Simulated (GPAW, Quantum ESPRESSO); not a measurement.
# O K-edge XANES of IrO2 (P4_2/mnm)

Do two independent programs agree on the O K edge of IrO2 (P4_2/mnm)? The same cell and functional are run with XSpectra and with GPAW.

Calculated with Quantum ESPRESSO 7.5; core-hole supercells, plane-wave PAW LDA, without spin-orbit coupling (first program; GPAW 26.7.0 follows as the second).

An experiment to compare with: “Lithium-Directed Transformation of Amorphous Iridium (Oxy)hydroxides To Produce Active Water Oxidation Catalysts” (2023, pmc:10037335). Amorphous iridium oxyhydroxide was heated with or without residual lithium carbonate, giving either a layered nanocrystalline lithium iridate or rutile IrO2. The products were characterised by diffraction, photoemission and X-ray absorption, and tested as oxygen evolution catalysts in acid. It reports O K-edge features by O K-edge NEXAFS, total electron yield on pelletized powder annealed in air at 500 C; the values are set beside the results at the end.

This is a report of a sequence of runs, with most program output left out.

**1. The starting structure**

It takes space group P4_2/mnm (No. 136, tetragonal). The conventional cell has a = 4.505 Å, b = 4.505 Å, c = 3.159 Å, α = 90.00°, β = 90.00°, γ = 90.00°. Ir has 6 O at 1.96 to 2.00 Å nearest. Nearest to O lie 3 Ir at 1.96 to 2.00 Å. Farther neighbours and most contacts between anions are not listed.

**2. Ground state of the crystal (Quantum ESPRESSO)**

The ground state comes first: it tells whether the system has a gap, which decides how the excited electron is treated.

scf.in reads:

```
&control
   calculation='scf', prefix='x', pseudo_dir='../pp', outdir='tmp', tprnfor=.true.
/
&system
   ibrav=0, nat=6, ntyp=3, nbnd=26
   ecutwfc=50, ecutrho=360
   occupations='smearing', smearing='mv', degauss=0.015
/
&electrons
   conv_thr=6.0e-08, electron_maxstep=120
   mixing_beta=0.5
/
ATOMIC_SPECIES
Ir 1.0 Ir.lda-n-kjpaw.UPF
O3 1.0 O.lda-n-kjpaw.UPF
O 1.0 O.lda-n-kjpaw.UPF
CELL_PARAMETERS angstrom
  4.50510000 0.00000000 0.00000000
  0.00000000 4.50510000 0.00000000
  0.00000000 0.00000000 3.15860000
ATOMIC_POSITIONS crystal
Ir   0.50000000 0.50000000 0.50000000
Ir   0.00000000 0.00000000 0.00000000
O3   0.80770000 0.19230000 0.50000000
O    0.69230000 0.69230000 0.00000000
O    0.19230000 0.80770000 0.50000000
O    0.30770000 0.30770000 0.00000000
K_POINTS automatic
6 6 8 0 0 0
```

Ir.lda-n-kjpaw.ld1.in reads:

```
&input
   title='Ir', zed=77., rel=1, iswitch=3, dft='PZ',
   config='[Xe] 4f14 6s2 6p0 5d7'
/
&inputp
   file_pseudopw='Ir.lda-n-kjpaw.UPF', author='',
   lpaw=.true.,
   pseudotype=3,
   lloc=-1,
   rcloc=2.1,
   which_augfun='PSQ',
   rmatch_augfun_nc=.true.,
   nlcc=.true.,
   new_core_ps=.true.,
   rcore=1.8,
   tm=.true.,
   lgipaw_reconstruction=.true., use_paw_as_gipaw=.true.
/
6
6S  1  0  2.00  0.00  1.90  2.40  0.0
6S  1  0  0.00  0.40  1.90  2.40  0.0
6P  2  1  0.00  0.00  2.30  2.70  0.0
6P  2  1  0.00  6.40  2.30  2.70  0.0
5D  3  2  7.00  0.00  1.10  2.00  0.0
5D  3  2  0.00  4.30  1.10  2.00  0.0
```

O.lda-n-kjpaw.ld1.in reads:

```
&input
   title='O', zed=8., rel=1, iswitch=3, dft='PZ',
   config='[He] 2s2 2p4'
/
&inputp
   file_pseudopw='O.lda-n-kjpaw.UPF', author='',
   lpaw=.true.,
   pseudotype=3,
   lloc=-1,
   rcloc=1.1,
   which_augfun='PSQ',
   rmatch_augfun_nc=.true.,
   nlcc=.true.,
   new_core_ps=.true.,
   rcore=0.7,
   tm=.true.,
   lgipaw_reconstruction=.true., use_paw_as_gipaw=.true.
/
4
2S  1  0  2.00  0.00  1.00  1.30  0.0
2S  1  0  0.00  1.00  1.00  1.30  0.0
2P  2  1  4.00  0.00  0.90  1.35  0.0
2P  2  1  0.00  0.05  0.90  1.35  0.0
```

Launch:

```sh
$ OMP_NUM_THREADS=1 mpirun --oversubscribe --bind-to none -np 4 pw.x -nk 4 -in scf.in > scf.out
```

Wall time 18 s (4 MPI ranks of Intel Xeon 6975P-C (Granite Rapids), shared host); peak memory 0.14 GiB; 69 s of CPU time.

Absorbing atoms carry a label of their own (element plus a letter or digit), as the spectrum program needs them as separate species.

The mesh shows no gap, so the system is treated as a metal and the core electron is put at the Fermi level (neutral cell).

**3. Spectrum without a core hole, O atom 3 (Quantum ESPRESSO)**

This cheap baseline ignores the attraction of the hole: it shows the absorber's empty states as they are in the ground state.

The absorber has 1 Ir at 1.96 Å and 2 Ir at 2.00 Å (distorted trigonal planar, site symmetry m2m).

xspectra.in reads:

```
&input_xspectra
   calculation='xanes_dipole', edge='K'
   prefix='x', outdir='tmp', xiabs=2, xe0=11.262
   xonly_plot=.false., x_save_file='xanes.sav'
   xniter=3000, xcheck_conv=20, xerror=0.005
   xcoordcrys=.false., xepsilon(1)=1, xepsilon(2)=0, xepsilon(3)=0
/
&plot
   xnepoint=413, xemin=-10, xemax=45, terminator=.true., cut_occ_states=.true.
   xgamma=0.4
/
&pseudos
   filecore='../O.wfc'
/
&cut_occ
   cut_desmooth=0.1, cut_stepl=0.05, cut_stepu=0.05, cut_ierror=1e-5
/
7 7 9 0 0 0
```

Launch:

```sh
$ OMP_NUM_THREADS=1 mpirun --oversubscribe --bind-to none -np 4 xspectra.x -nk 4 -in xspectra.in > xspectra.out
```

Run time: 74 s. Hardware: 4 MPI ranks; peak memory 0.11 GiB; 4.9 min of CPU time.

The O K spectrum, O atom 3, no core hole (energy from the energy zero of the input (xe0, at the border of filled and empty states); intensity scaled to a mean of 1 over the first 20 eV; the points at xe0, where the cut of filled states can leave a spike, are interpolated; polarised curves are means over the symmetry-equivalent atoms):

```tsv
E (eV)	isotropic	ε ⊥ c	ε ∥ c
-2.0	0.08	0.10	0.06
-1.0	0.19	0.24	0.09
0.0	0.96	1.33	0.20
1.0	0.78	0.94	0.48
2.0	1.04	0.80	1.50
3.0	1.67	1.11	2.80
4.0	2.09	1.67	2.93
5.0	0.83	0.87	0.75
6.0	0.44	0.43	0.45
7.0	0.54	0.53	0.57
8.0	0.89	0.88	0.90
9.0	1.28	1.18	1.48
10.0	1.45	1.18	1.99
11.0	1.52	1.13	2.29
12.0	1.07	0.94	1.32
13.0	1.33	1.57	0.85
14.0	1.24	1.57	0.59
15.0	0.93	1.14	0.50
16.0	0.67	0.77	0.46
17.0	0.51	0.52	0.49
18.0	0.51	0.38	0.76
19.0	0.38	0.30	0.54
20.0	0.41	0.40	0.41
21.0	0.47	0.55	0.30
22.0	0.69	0.86	0.35
23.0	0.55	0.66	0.33
24.0	0.45	0.47	0.39
25.0	0.47	0.43	0.56
26.0	0.67	0.70	0.60
27.0	0.59	0.64	0.49
28.0	0.48	0.43	0.58
29.0	0.54	0.44	0.75
30.0	0.50	0.44	0.62
31.0	0.54	0.43	0.76
32.0	0.64	0.46	1.00
```

Main maxima below 24 eV (height): 0.3 eV (1.31), 3.8 eV (2.17), 10.7 eV (1.62), 12.8 eV (1.36), 14.0 eV (1.25) and 22.0 eV (0.69). A K edge sees empty p states; the first features are O p mixed into the empty d states of the Ir neighbours, and the broad ones above probably into the cations' higher empty bands.

**4. Another broadening**

The final state's lifetime shortens with energy, so measured features broaden above the edge; the saved Lanczos coefficients are redrawn with a width that grows.

xspectra_plot.in reads:

```
&input_xspectra
   calculation='xanes_dipole', edge='K'
   prefix='x', outdir='tmp', xiabs=2, xe0=11.262
   xonly_plot=.true., x_save_file='xanes.sav'
   xniter=3000, xcheck_conv=20, xerror=0.005
   xcoordcrys=.false., xepsilon(1)=1, xepsilon(2)=0, xepsilon(3)=0
/
&plot
   xnepoint=413, xemin=-10, xemax=45, terminator=.true., cut_occ_states=.true.
   gamma_mode='variable', gamma_energy(1)=4, gamma_energy(2)=25, gamma_value(1)=0.3, gamma_value(2)=2.5
/
&pseudos
   filecore='../O.wfc'
/
&cut_occ
   cut_desmooth=0.1, cut_stepl=0.05, cut_stepu=0.05, cut_ierror=1e-5
/
7 7 9 0 0 0
```

Launch:

```sh
$ OMP_NUM_THREADS=1 xspectra.x -in xspectra_plot.in > xspectra_plot.out
```

Wall time 8.4 s (1 MPI rank); peak memory 0.06 GiB.

With a Lorentzian half width 0.3 eV up to 4 eV, rising linearly to 2.5 eV at 25 eV, the maxima are 0.3 eV (1.51), 3.6 eV (2.33) and 10.4 eV (1.34).

**5. Reference energy of the supercell (Quantum ESPRESSO)**

The photon energy needs a difference of total energies, so the cell and mesh of the coming hole run are first run without a hole.

scf.in reads:

```
&control
   calculation='scf', prefix='x', pseudo_dir='../pp', outdir='tmp', tprnfor=.true.
/
&system
   ibrav=0, nat=12, ntyp=2, nbnd=52
   ecutwfc=50, ecutrho=360
   occupations='smearing', smearing='mv', degauss=0.015
/
&electrons
   conv_thr=1.2e-07, electron_maxstep=120
   mixing_beta=0.5
/
ATOMIC_SPECIES
Ir 1.0 Ir.lda-n-kjpaw.UPF
O 1.0 O.lda-n-kjpaw.UPF
CELL_PARAMETERS angstrom
  4.50510000 0.00000000 3.15860000
  0.00000000 4.50510000 3.15860000
  -4.50510000 0.00000000 3.15860000
ATOMIC_POSITIONS crystal
Ir   0.25000000 0.50000000 0.75000000
Ir   0.75000000 0.50000000 0.25000000
Ir   0.00000000 0.00000000 0.00000000
Ir   0.50000000 0.00000000 0.50000000
O    0.55770000 0.19230000 0.75000000
O    0.05770000 0.19230000 0.25000000
O    0.00000000 0.69230000 0.30770000
O    0.50000000 0.69230000 0.80770000
O    0.94230000 0.80770000 0.75000000
O    0.44230000 0.80770000 0.25000000
O    0.00000000 0.30770000 0.69230000
O    0.50000000 0.30770000 0.19230000
K_POINTS automatic
6 6 6 0 0 0
```

Launch:

```sh
$ OMP_NUM_THREADS=1 mpirun --oversubscribe --bind-to none -np 4 pw.x -nk 4 -in scf.in > scf.out
```

Run time: 66 s. Hardware: 4 MPI ranks; peak memory 0.25 GiB.

Reference energy: -1955678.505 eV with the cores included.

**6. The atom with a core hole (Quantum ESPRESSO)**

The frozen core must hold the hole, so the absorber gets a data set of its own.

O.lda-n-kjpaw-1sch.ld1.in reads:

```
&input
   title='O', zed=8., rel=1, iswitch=3, dft='PZ',
   config='1s1 2s2 2p5'
/
&inputp
   file_pseudopw='O.lda-n-kjpaw-1sch.UPF', author='',
   lpaw=.true.,
   pseudotype=3,
   lloc=-1,
   rcloc=1.1,
   which_augfun='PSQ',
   rmatch_augfun_nc=.true.,
   nlcc=.true.,
   new_core_ps=.true.,
   rcore=0.7,
   tm=.true.,
   zval=7,
   lgipaw_reconstruction=.true., use_paw_as_gipaw=.true.
/
4
2S  1  0  2.00  0.00  1.00  1.30  0.0
2S  1  0  0.00  1.00  1.00  1.30  0.0
2P  2  1  5.00  0.00  0.90  1.35  0.0
2P  2  1  0.00  0.05  0.90  1.35  0.0
```

Launch:

```sh
$ ld1.x < O.lda-n-kjpaw-1sch.ld1.in > O.lda-n-kjpaw-1sch.ld1.out
```

Wall time 0.74 s (1 MPI rank); peak memory 0.13 GiB.

Removing the core electron and adding it to the valence shell costs the free atom 530.6 eV.

**7. Supercell with XCH, O atom 3 (Quantum ESPRESSO)**

The holes are 5.5 Å apart. The excited electron is kept in the cell, where it fills the lowest empty states and screens the hole.

scf.in: that of step 5 with these lines changed.

```diff
@@ -4,3 +4,3 @@
 &system
-   ibrav=0, nat=12, ntyp=2, nbnd=52
+   ibrav=0, nat=12, ntyp=3, nbnd=53
    ecutwfc=50, ecutrho=360
@@ -14,2 +14,3 @@
 Ir 1.0 Ir.lda-n-kjpaw.UPF
+O0 1.0 O.lda-n-kjpaw-1sch.UPF
 O 1.0 O.lda-n-kjpaw.UPF
@@ -24,3 +25,3 @@
 Ir   0.50000000 0.00000000 0.50000000
-O    0.55770000 0.19230000 0.75000000
+O0   0.55770000 0.19230000 0.75000000
 O    0.05770000 0.19230000 0.25000000
```

Launch:

```sh
$ OMP_NUM_THREADS=1 mpirun --oversubscribe --bind-to none -np 4 pw.x -nk 4 -in scf.in > scf.out
```

It took 65 s on 4 MPI ranks; peak memory 0.25 GiB; 4.3 min of CPU time.

Energy with the hole: -1955144.089 eV, cores included.

**8. Spectrum with XCH, O atom 3 (Quantum ESPRESSO)**

The Lanczos recursion gives the spectrum without computing empty bands; each polarisation needs a run of its own on the full k mesh. xe0 is set between filled and empty states, and states below it are cut, here at the Fermi level, which holds the excited electron. The file of filecore holds the core orbital, taken from the hole-free data set.

xspectra.in: that of step 3 with these lines changed.

```diff
@@ -2,3 +2,3 @@
    calculation='xanes_dipole', edge='K'
-   prefix='x', outdir='tmp', xiabs=2, xe0=11.262
+   prefix='x', outdir='tmp', xiabs=2, xe0=11.5284
    xonly_plot=.false., x_save_file='xanes.sav'
@@ -17,2 +17,2 @@
 /
-7 7 9 0 0 0
+7 7 7 0 0 0
```

xspectra_1.in, as its differences from xspectra.in of step 8:

```diff
@@ -5,3 +5,3 @@
    xniter=3000, xcheck_conv=20, xerror=0.005
-   xcoordcrys=.false., xepsilon(1)=1, xepsilon(2)=0, xepsilon(3)=0
+   xcoordcrys=.false., xepsilon(1)=0, xepsilon(2)=0, xepsilon(3)=1
 /
```

Launch:

```sh
$ OMP_NUM_THREADS=1 mpirun --oversubscribe --bind-to none -np 4 xspectra.x -nk 4 -in xspectra.in > xspectra.out
```

It took 3.6 min on 4 MPI ranks; peak memory 0.16 GiB.

The O K spectrum, O atom 3, excited-electron core hole (neutral cell) (energy from the energy zero of the input (xe0, at the border of filled and empty states); intensity scaled to a mean of 1 over the first 20 eV; the points at xe0, where the cut of filled states can leave a spike, are interpolated; polarised curves are means over the symmetry-equivalent atoms):

```tsv
E (eV)	isotropic	ε ⊥ c	ε ∥ c
-2.0	0.07	0.06	0.09
-1.4	0.09	0.08	0.12
-0.8	0.14	0.12	0.18
-0.2	0.29	0.27	0.33
0.4	0.53	0.47	0.64
1.0	1.02	0.70	1.64
1.6	1.67	1.12	2.76
2.2	2.10	1.57	3.16
2.8	2.40	1.81	3.57
3.4	1.68	1.63	1.78
4.0	0.92	0.92	0.92
4.6	0.56	0.58	0.54
5.2	0.43	0.43	0.42
5.8	0.43	0.41	0.49
6.4	0.58	0.54	0.66
7.0	0.81	0.76	0.90
7.6	1.23	1.16	1.38
8.2	1.66	1.48	2.02
8.8	1.78	1.55	2.25
9.4	1.53	1.29	2.02
10.0	1.51	1.26	2.00
10.6	1.33	1.20	1.58
11.2	1.11	1.09	1.14
11.8	1.12	1.26	0.85
12.4	1.32	1.66	0.65
13.0	1.12	1.43	0.50
13.6	1.07	1.37	0.47
14.2	0.86	1.06	0.45
14.8	0.68	0.81	0.43
15.4	0.58	0.65	0.44
16.0	0.54	0.58	0.46
16.6	0.49	0.46	0.57
17.2	0.48	0.38	0.67
17.8	0.45	0.33	0.68
18.4	0.40	0.32	0.56
19.0	0.39	0.35	0.47
19.6	0.48	0.49	0.44
20.2	0.58	0.66	0.43
20.8	0.58	0.70	0.35
21.4	0.79	1.00	0.39
22.0	0.73	0.87	0.45
22.6	0.58	0.67	0.41
23.2	0.58	0.65	0.45
23.8	0.52	0.52	0.53
24.4	0.55	0.49	0.68
25.0	0.70	0.65	0.81
25.6	0.80	0.80	0.79
26.2	0.74	0.77	0.70
26.8	0.63	0.63	0.63
27.4	0.56	0.48	0.72
28.0	0.61	0.48	0.87
28.6	0.71	0.57	0.99
29.2	0.71	0.58	0.95
29.8	0.65	0.55	0.86
30.4	0.67	0.55	0.93
31.0	0.82	0.62	1.21
31.6	0.86	0.65	1.28
```

Main maxima below 24 eV (height): 2.7 eV (2.43), 8.6 eV (1.82), 12.3 eV (1.33) and 21.6 eV (0.83). 

The total-energy difference is 534.42 eV. One term is added: -8.83 eV, since the hole is spin-paired here and a spin-polarised one costs that much less in the free atom (computed apart). The photon energy is then 525.59 eV. The functional leaves an error in such absolute values: in the free atom LDA prices this hole 4.1 eV below PBE (computed apart), and PBE is itself good to a few eV.

**9. Another broadening**

xspectra_plot.in: that of step 4 with these lines changed.

```diff
@@ -2,3 +2,3 @@
    calculation='xanes_dipole', edge='K'
-   prefix='x', outdir='tmp', xiabs=2, xe0=11.262
+   prefix='x', outdir='tmp', xiabs=2, xe0=11.5284
    xonly_plot=.true., x_save_file='xanes.sav'
@@ -17,2 +17,2 @@
 /
-7 7 9 0 0 0
+7 7 7 0 0 0
```

Launch:

```sh
$ OMP_NUM_THREADS=1 xspectra.x -in xspectra_plot.in > xspectra_plot.out
```

It took 7 s on 1 MPI rank; peak memory 0.05 GiB.

With a Lorentzian half width 0.3 eV up to 4 eV, rising linearly to 2.5 eV at 25 eV, the maxima are 2.7 eV (2.65) and 8.7 eV (1.53).

**10. Ground state of the crystal (GPAW)**

The second program starts from its own ground state, on the same cell and functional.

scf.py reads:

```python
import numpy as np
from ase import Atoms
from ase.parallel import parprint, paropen
from gpaw import GPAW, PW, FermiDirac, Mixer, MixerDif, setup_paths
from gpaw.test import gen
setup_paths.insert(0, '.')
gen('O', name='nch1s', xcname='LDA', corehole=(1, 0, 0), write_xml=True)
from gpaw.mpi import world
world.barrier()

atoms = Atoms('Ir2O4',
    cell=[[4.5051, 0, 0],
     [0, 4.5051, 0],
     [0, 0, 3.1586]],
    scaled_positions=[[0.5, 0.5, 0.5],
     [0, 0, 0],
     [0.8077, 0.1923, 0.5],
     [0.6923, 0.6923, 0],
     [0.1923, 0.8077, 0.5],
     [0.3077, 0.3077, 0]],
    pbc=True)
atoms.calc = calc = GPAW(legacy_gpaw=True, mode=PW(500, force_complex_dtype=True), xc='LDA', setups={2: 'nch1s'},
    kpts={'size': (6, 6, 8), 'gamma': True}, occupations=FermiDirac(0.05),
    charge=0, mixer=Mixer(0.1, 5, 50), maxiter=150,
    convergence={'density': 0.0001, 'eigenstates': 1e-6}, txt='scf.txt')
energy = atoms.get_potential_energy() + calc.get_reference_energy()
ef = calc.get_fermi_level()
out = dict(energy=energy, fermi=ef, forces=atoms.get_forces().tolist())
parprint(f'all-electron energy {energy:.4f} eV, Fermi level {ef:.4f} eV')
ev = np.array([[calc.get_eigenvalues(k, s) for k in range(len(calc.get_ibz_k_points()))] for s in range(calc.get_number_of_spins())])
out['homo'], out['lumo'], out['counts'] = ev[ev < ef].max(), ev[ev > ef].min(), sorted(set((ev < ef).sum((0, 2)).tolist()))
out['filled'] = (ev[:, 0] < ef).sum(1).tolist()
import json
with paropen('out.json', 'w') as f:
    json.dump(out, f)
```

Launch:

```sh
$ OMP_NUM_THREADS=1 mpirun -n 4 gpaw python scf.py
```

The mesh shows no gap, so the system is treated as a metal and the core electron is put at the Fermi level (neutral cell).

(Continued in part 2 of 2.)

[Logs are printed without paths, hosts, clocks, repeated set-up lines and the standing remarks that a program may print on its own settings, such as how far it seeks lower states.]

[Hosts, paths, dates, database ids (printed as entryN), source tags and the programs' standing remarks are cut or masked in the printed files.]

[Lists of maxima count a maximum above −3 eV only where it reaches 4 % of the highest in the window and stands out from its surroundings by 2 % of it (1.5 % where it reaches 55 %); shoulders and weaker maxima are passed over, and of the rest the first, up to two pre-edge ones and the few strongest are named.]
